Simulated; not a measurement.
# SrBiClO2 (model structure) sheet: optical absorption

Wanted: the polarisability per area and the absorbance of a SrBiClO2 (model structure) sheet. The cell was made here by substitution or stacking, whether or not such a phase is known.

Main program and level: unnamed code; DFT, PBE, plane-wave PAW, default files, scalar-relativistic, independent-particle optical response without local fields.

Report form: the programs' logs are mostly left out.

## Step 1: Starting point

The cell holds 5 atoms: 1 Bi, 1 Sr, 1 Cl and 2 O. Its edges and angles: a = 5.619 Å, b = 8.884 Å, c = 32.054 Å, α = 90.0°, β = 90.0°, γ = 18.4°. All Ba replaced by Sr in a single layer of BaBiClO2. Vacuum lies along c. The height across the vacuum is the one that the program set for its solve, not the one typed.

## Step 2: Relaxation

Spectra hang on bond lengths, so the cell is first brought to its minimum.

This step: DFT, PBE, plane-wave PAW, default files, scalar-relativistic, relaxation.

The input, input.yaml:

```yaml
crystal:
  lattice:
    - [5.61868564, 0.0, 0.0]
    - [8.42802845, 2.80934282, 0.0]
    - [0.0, 0.0, 20.25540317]
  atoms:
    - { symbol: Bi, position: [0.0, 0.0, 0.39812349] }
    - { symbol: Sr, position: [0.5, 0.0, 0.52331629] }
    - { symbol: Cl, position: [0.0, 0.0, 0.60187651] }
    - { symbol: O, position: [0.5, 0.5, 0.44357986] }
    - { symbol: O, position: [0.0, 0.5, 0.44357986] }
  periodic: [true, true, false]
kpoints:
  mp_grid: { grid: [15, 15, 1] }
scf:
  occupations: { method: fermi_dirac, width: 0.05 }
hamiltonian:
  xc: pbe
  pseudopotentials: { kind: paw }
output:
  forces: true
  stress: true
relax:
  f_tol: 0.02
  max_steps: 50
  cell: {}
```

Command:

```sh
$ dft run input.yaml --threads 4 --pin off --max-ram 8192MiB --backend cpu --events-out ev --progress --plain --runs-dir out
```

Elapsed: 34 s, on 4 threads of AMD EPYC 9R45, shared host; peak memory 1 GiB; 2.2 min of CPU time.

With the open boundary the program solves in a cell lengthened to 32.1 Å along the normal; volumes below are of that cell.

The steps of the relaxation:

| step | energy less that of the first step (eV) | largest force component (eV/Å) | volume (Å³) |
| --- | --- | --- | --- |
| 1 | 0.0000 | 0.9872 | 505.97 |
| 2 | -0.1608 | 0.3425 | 506.92 |
| 3 | -0.1947 | 0.0542 | 512.13 |
| 4 | -0.1952 | 0.0070 | 512.32 |
| 5* | -0.1975 | 0.0071 | 512.32 |
| 6 | -0.1974 | 0.0012 | 512.85 |
| 7* | -0.1975 | 0.0012 | 512.85 |

Relaxation steps marked * repeat the geometry before them on a plane-wave basis chosen anew for their cell, so energy and pressure can jump there.

Forces are held to the 8 operations that the run works with; a distortion that breaks them can't arise in this run.

| cell as run | before | after | change |
| --- | --- | --- | --- |
| a (Å) | 5.619 | 5.657 | +0.7 % |
| b (Å) | 8.884 | 8.944 | +0.7 % |

The atoms that moved most (Å, along periodic axes as changes of fractional coordinates times the final cell, across vacuum about the mean position):

| atom | dx | dy | dz | length |
| --- | --- | --- | --- | --- |
| Cl3 | 0.000 | 0.000 | -0.323 | 0.323 |
| O4 | 0.000 | 0.000 | 0.089 | 0.089 |
| O5 | 0.000 | 0.000 | 0.089 | 0.089 |
| Bi1 | 0.000 | 0.000 | 0.082 | 0.082 |
| Sr2 | 0.000 | 0.000 | 0.064 | 0.064 |

Final coordinates:

```xyz
5
Lattice="5.6568 0.0000 0.0000 8.4852 2.8284 0.0000 0.0000 0.0000 32.0542" Properties=species:S:1:pos:R:3
Bi    0.0000    0.0000    8.1462
Sr    2.8284    0.0000   10.6635
Cl    0.0000    0.0000   11.8682
O     7.0710    1.4142    9.0736
O     4.2426    1.4142    9.0736
```

The relaxation ends with a largest force component of 0.0012 eV/Å.

## Step 3: Ground state and bands

The self-consistent density comes first; it also tells whether there is a gap, which decides the occupations and the need for a Drude term.

This step: DFT, PBE, plane-wave PAW, default files, scalar-relativistic, ground state.

The input, input.yaml:

```yaml
crystal:
  lattice:
    - [5.6567740252, 1.01e-08, 0.0]
    - [8.4851610328, 2.8283870277, 0.0]
    - [0.0, 0.0, 32.0541991344]
  atoms:
    - { symbol: Bi, position: [0.0, 0.0, 0.2541370684] }
    - { symbol: Sr, position: [0.5, 0.0, 0.3326709727] }
    - { symbol: Cl, position: [0.0, 0.0, 0.3702543255] }
    - { symbol: O, position: [0.5, 0.5, 0.2830720502] }
    - { symbol: O, position: [0.0, 0.5, 0.2830720502] }
  periodic: [true, true, false]
kpoints:
  mp_grid: { grid: [15, 15, 1] }
  band_path:
    path:
      - [0.0, 0.5, 0.0]
      - [0.0, 0.0, 0.0]
      - [-0.5, -0.5, 0.0]
      - [0.0, 0.5, 0.0]
    npoints: 20
scf:
  occupations: { method: fermi_dirac, width: 0.05 }
  n_extra_bands: 9
hamiltonian:
  xc: pbe
  pseudopotentials: { kind: paw }
output:
  forces: true
  stress: true
  populations: true
  write_bands: true
  write_density: true
  write_potential: true
  elf: true
  volumetric_format: npy
```

Wall time 14 s (4 threads); peak memory 1.3 GiB.

Read-outs, printed or worked out from the files:

| Quantity | Value |
| --- | --- |
| free energy | -18159.7475 eV |
| Fermi energy | -4.740 eV |
| gap by band count | 1.045 eV |
| electrons | 44 |
| symmetry operations | 8 |
| gap on the path | 1.026 eV |
| least direct gap on the path | 1.532 eV |

There is a gap, 1.03 eV on the path, so no carriers' term is needed.

Electronic bands along the path, in eV, zero at the Fermi level; v1 is the highest filled band, c1 the lowest empty one:

| point | v4 | v3 | v2 | v1 | c1 | c2 | c3 | c4 |
| --- | --- | --- | --- | --- | --- | --- | --- | --- |
| M | -2.56 | -1.66 | -1.42 | -0.54 | 3.27 | 3.27 | 5.23 | 5.88 |
| halfway | -2.04 | -1.85 | -1.22 | -0.99 | 2.63 | 3.20 | 4.32 | 4.57 |
| Γ | -1.87 | -1.24 | -1.24 | -1.04 | 0.49 | 3.21 | 4.08 | 4.75 |
| halfway | -1.96 | -1.58 | -1.51 | -0.97 | 1.75 | 3.27 | 3.99 | 4.79 |
| X | -1.93 | -1.80 | -1.72 | -1.02 | 2.57 | 3.31 | 5.40 | 5.48 |
| halfway | -2.27 | -1.68 | -1.51 | -1.03 | 2.86 | 4.02 | 4.19 | 5.89 |
| M | -2.56 | -1.66 | -1.42 | -0.54 | 3.27 | 3.27 | 5.23 | 5.88 |

Electrostatic potential energy in the ca plane at fractional y = 0.000, with atoms of Bi and Sr and Cl within 0.2 Å of it. With pseudopotentials it is smooth inside the atoms' cores, unlike the true potential.

Values in eV, 8 rows by 16 columns, each cell a mean:
```
 -1  -1  -1  -1  -1  -2 -12 -56 -32  -2 -11 -42  -5   2   2   1
 -1  -1  -1  -1  -1  -2  -4 -14  -7  -2  -3  -5   1   1   1   1
 -1  -1  -1  -1  -1  -2  -2  -2  -1 -10 -19  -4   0   1   1   1
 -1  -1  -1  -1  -1  -1  -1   0  -2 -36 -58 -10   0   1   1   1
 -1  -1  -1  -1  -1  -1  -1  -1  -2 -31 -52  -8   0   1   1   1
 -1  -1  -1  -1  -1  -2  -2  -3  -1  -6 -11  -3   1   1   1   1
 -1  -1  -1  -1  -1  -2  -6 -23 -12  -2  -3 -10   0   2   1   1
 -1  -1  -1  -1  -1  -2 -14 -60 -37  -3 -14 -50  -7   2   2   1
```
Atoms in or near the plane, at fractional coordinates: Bi at (0.25, 0.00), Sr at (0.33, 0.50), Cl at (0.37, 0.00).

ELF in the ca plane at fractional y = 0.000, with atoms of Bi and Sr and Cl within 0.2 Å of it. It is the smooth field of the valence electrons, not physical close to the nuclei.

Values, 8 rows by 16 columns, each cell a mean:
```
0.00 0.00 0.03 0.37 0.76 0.55 0.24 0.22 0.19 0.79 0.78 0.66 0.13 0.01 0.00 0.00
0.00 0.00 0.01 0.12 0.45 0.49 0.27 0.10 0.06 0.44 0.70 0.40 0.06 0.00 0.00 0.00
0.00 0.00 0.00 0.01 0.05 0.08 0.06 0.06 0.41 0.44 0.12 0.06 0.01 0.00 0.00 0.00
0.00 0.00 0.00 0.00 0.00 0.00 0.01 0.13 0.66 0.69 0.19 0.00 0.00 0.00 0.00 0.00
0.00 0.00 0.00 0.00 0.00 0.01 0.02 0.10 0.70 0.73 0.15 0.00 0.00 0.00 0.00 0.00
0.00 0.00 0.00 0.01 0.10 0.15 0.09 0.06 0.26 0.30 0.21 0.12 0.01 0.00 0.00 0.00
0.00 0.00 0.01 0.17 0.56 0.55 0.32 0.13 0.08 0.59 0.79 0.48 0.08 0.00 0.00 0.00
0.00 0.00 0.03 0.41 0.78 0.52 0.20 0.24 0.22 0.78 0.71 0.69 0.15 0.01 0.00 0.00
```
Atoms in or near the plane, at fractional coordinates: Bi at (0.25, 0.00), Sr at (0.33, 0.50), Cl at (0.37, 0.00).

## Step 4: Spectrum

The spectrum is a sum over vertical transitions between filled and empty bands at the fixed density, so many empty bands are needed.

This step: DFT, PBE, plane-wave PAW, default files, scalar-relativistic, independent-particle optical response without local fields.

input.yaml, the sections that differ from step 3:

```yaml
kpoints:
  mp_grid: { grid: [15, 15, 1] }
scf:
  occupations: { method: fixed }
output:
  optics:
    e_range: [0, 20]
    de: 0.05
    sigma: 0.1
    nscf_kmesh: { grid: [20, 20, 1] }
    bands: { spectra_wanted_up_to: 20 }
# crystal, hamiltonian: as in step 3
```

Wall time 2.7 min (4 threads); peak memory 3.8 GiB.

This step gave:

```
static polarisability along x                         : 2.170 Å
onset (0.5 % absorbance, or the direct gap if higher) : 1.681 eV
strongest absorbance peak                             : 9.104 eV
peak absorbance                                       : 13.39 %
least direct gap on the mesh                          : 1.532 eV
bands summed                                          : 167
spectra valid up to                                   : 28.31 eV
program's estimate of the k-sum error in Im epsilon   : 0.51 %
electrons in the f-sum                                : 33.77
```

The absorbance of the free sheet, E ∥ x or y has structure finer than the step of the table below, so its rows give means over 1 eV, whole bins alone (the curve runs from 0 to 20 eV). Peaks (eV: height): 4.4: 7.40, 4.8: 7.34, 5.5: 11.1, 7.6: 10.3, 9.1: 13.4, 14.3: 8.83, 17.4: 6.63.

Table of absorbance of the free sheet, E ∥ x or y by photon energy; means over each step:

| photon energy (eV) | absorbance of the free sheet, E ∥ x or y (%) |
| --- | --- |
| 1 | 0.00364 |
| 2 | 0.722 |
| 3 | 0.662 |
| 4 | 4.21 |
| 5 | 7.35 |
| 6 | 9.47 |
| 7 | 8.13 |
| 8 | 9.42 |
| 9 | 10.6 |
| 10 | 8.10 |
| 11 | 6.27 |
| 12 | 5.67 |
| 13 | 6.18 |
| 14 | 7.43 |
| 15 | 6.74 |
| 16 | 5.35 |
| 17 | 5.95 |
| 18 | 5.62 |
| 19 | 3.78 |

The Im polarisability per area, E ∥ x or y has structure finer than the step of the table below, so its rows give means over 0.5 eV, whole bins alone (the curve runs from 0 to 20 eV). Peaks (eV: height): 1.85: 0.825, 4.40: 2.86, 4.70: 2.63, 5.55: 3.56, 7.60: 2.37, 9.10: 2.68.

Table of Im polarisability per area, E ∥ x or y by photon energy; means over each step:

photon energy (eV), Im polarisability per area, E ∥ x or y (Å) and a bar:
```
      1.0       0.00 
      1.5       0.18 ##
      2.0       0.70 #######
      2.5       0.47 ####
      3.0       0.33 ###
      3.5       0.52 #####
      4.0       1.72 ################
      4.5       2.46 #######################
      5.0       2.34 ######################
      5.5       3.22 ##############################
      6.0       2.71 #########################
      6.5       2.22 #####################
      7.0       1.97 ##################
      7.5       2.05 ###################
      8.0       2.02 ###################
      8.5       1.91 ##################
      9.0       2.22 #####################
      9.5       1.81 #################
     10.0       1.38 #############
     10.5       1.19 ###########
     11.0       0.89 ########
     11.5       0.85 ########
     12.0       0.76 #######
     12.5       0.81 ########
     13.0       0.76 #######
     13.5       0.81 ########
     14.0       0.91 #########
     14.5       0.92 #########
     15.0       0.76 #######
     15.5       0.64 ######
     16.0       0.54 #####
     16.5       0.54 #####
     17.0       0.58 #####
     17.5       0.61 ######
     18.0       0.53 #####
     18.5       0.40 ####
     19.0       0.32 ###
     19.5       0.30 ###
```

Re polarisability per area, E ∥ x or y against photon energy:

photon energy (eV), Re polarisability per area, E ∥ x or y (Å) and a bar from the least value:
```
      0.0       2.17 ######################
      0.5       2.20 ######################
      1.0       2.30 #######################
      1.5       2.70 ##########################
      2.0       2.26 #######################
      2.5       2.20 ######################
      3.0       2.44 ########################
      3.5       3.21 ##############################
      4.0       3.01 ############################
      4.5       2.06 #####################
      5.0       2.59 #########################
      5.5       1.93 ####################
      6.0       0.42 ########
      6.5       0.62 ##########
      7.0       0.06 ######
      7.5       0.83 ############
      8.0       0.54 #########
      8.5       0.22 #######
      9.0       0.46 #########
      9.5      -0.67 
     10.0      -0.54 #
     10.5      -0.42 ##
     11.0      -0.50 #
     11.5      -0.33 ###
     12.0      -0.22 ###
     12.5      -0.16 ####
     13.0      -0.14 ####
     13.5      -0.18 ####
     14.0       0.00 #####
     14.5      -0.40 ##
     15.0      -0.50 #
     15.5      -0.39 ##
     16.0      -0.33 ###
     16.5      -0.22 ####
     17.0      -0.17 ####
     17.5      -0.29 ###
     18.0      -0.32 ###
     18.5      -0.33 ###
     19.0      -0.23 ###
     19.5      -0.12 ####
     20.0      -0.02 #####
```

## Step 5: Static response with local fields

A static field by perturbation theory: the induced potential is included, and the Born charges come with it.

This step: DFT, PBE, plane-wave PAW, default files, scalar-relativistic, static field response by perturbation theory with local fields.

Changes to input.yaml since step 4:

```diff
@@ -19,8 +19,2 @@
   pseudopotentials: { kind: paw }
-output:
-  optics:
-    e_range: [0, 20]
-    de: 0.05
-    sigma: 0.1
-    nscf_kmesh: { grid: [20, 20, 1] }
-    bands: { spectra_wanted_up_to: 20 }
+dielectric: {}
```

Elapsed: 1.7 min, on 4 threads; peak memory 4.8 GiB.

Read-outs, printed or worked out from the files:

```
static polarisability along x : 2.001 Å
```

Polarisability per area with local fields (Å):

```
2.00 0.00 0.00
0.00 2.00 0.00
0.00 0.00 0.41
```

Diagonal elements. Born, by row:

| atom | Z*xx (e) | Z*yy (e) | Z*zz (e) |
| --- | --- | --- | --- |
| Bi1 | 4.814 | 4.814 | 0.325 |
| Sr2 | 2.486 | 2.486 | 0.683 |
| Cl3 | -1.351 | -1.351 | -0.351 |
| O4 | -2.975 | -2.975 | -0.328 |
| O5 | -2.975 | -2.975 | -0.328 |

The principal values of the polarisability per area with local fields are 0.41, 2.00 and 2.00 Å.

## Step 6: Results

| Quantity | Value |
| --- | --- |
| gap on the path | 1.03 eV |
| least direct gap on the path | 1.53 eV |
| static polarisability along x | 2.17 Å |
| onset (0.5 % absorbance, or the direct gap if higher) | 1.68 eV |
| strongest absorbance peak | 9.10 eV |
| peak absorbance | 13.4 % |
| static polarisability along x (static response with local fields) | 2.00 Å |

**Reading.** At this level (PBE, independent particles) the SrBiClO2 sheet has a static in-plane polarisability of 2.17 Å (2.00 Å with local fields) and absorbs 0.8 % of green light at normal incidence. The gap is indirect (1.03 eV), so absorption without phonons can begin only at the direct gap of 1.53 eV. In the base run the highest peak of the absorbance is 13.4 % of normally incident light, at 9.10 eV (E ∥ x, up to 20 eV). With local fields and the functional's kernel the static response is 2.00 against 2.17 for independent particles (-8 %). In the base spectrum excitons and phonon-assisted transitions are missing, and so are local fields; PBE gaps are as a rule too small, which pulls the onset down and the polarisability up, while the missing spin-orbit coupling works the other way with such heavy atoms. In the base run ε includes the program's bounded estimate of what the bands above those summed add. Spin-orbit coupling is left out although heavy atoms are present. In the base run the cell is 32.1 Å high, and the in-plane polarisability is (ε − 1) times that height over 4π; a run in another cell uses its own height.

[Logs are printed without paths, hosts, clocks, repeated set-up lines and the standing remarks that a program may print on its own settings, such as how far it seeks lower states.]

[Hosts, paths, dates, database ids (printed as entryN), source tags and the programs' standing remarks are cut or masked in the printed files.]
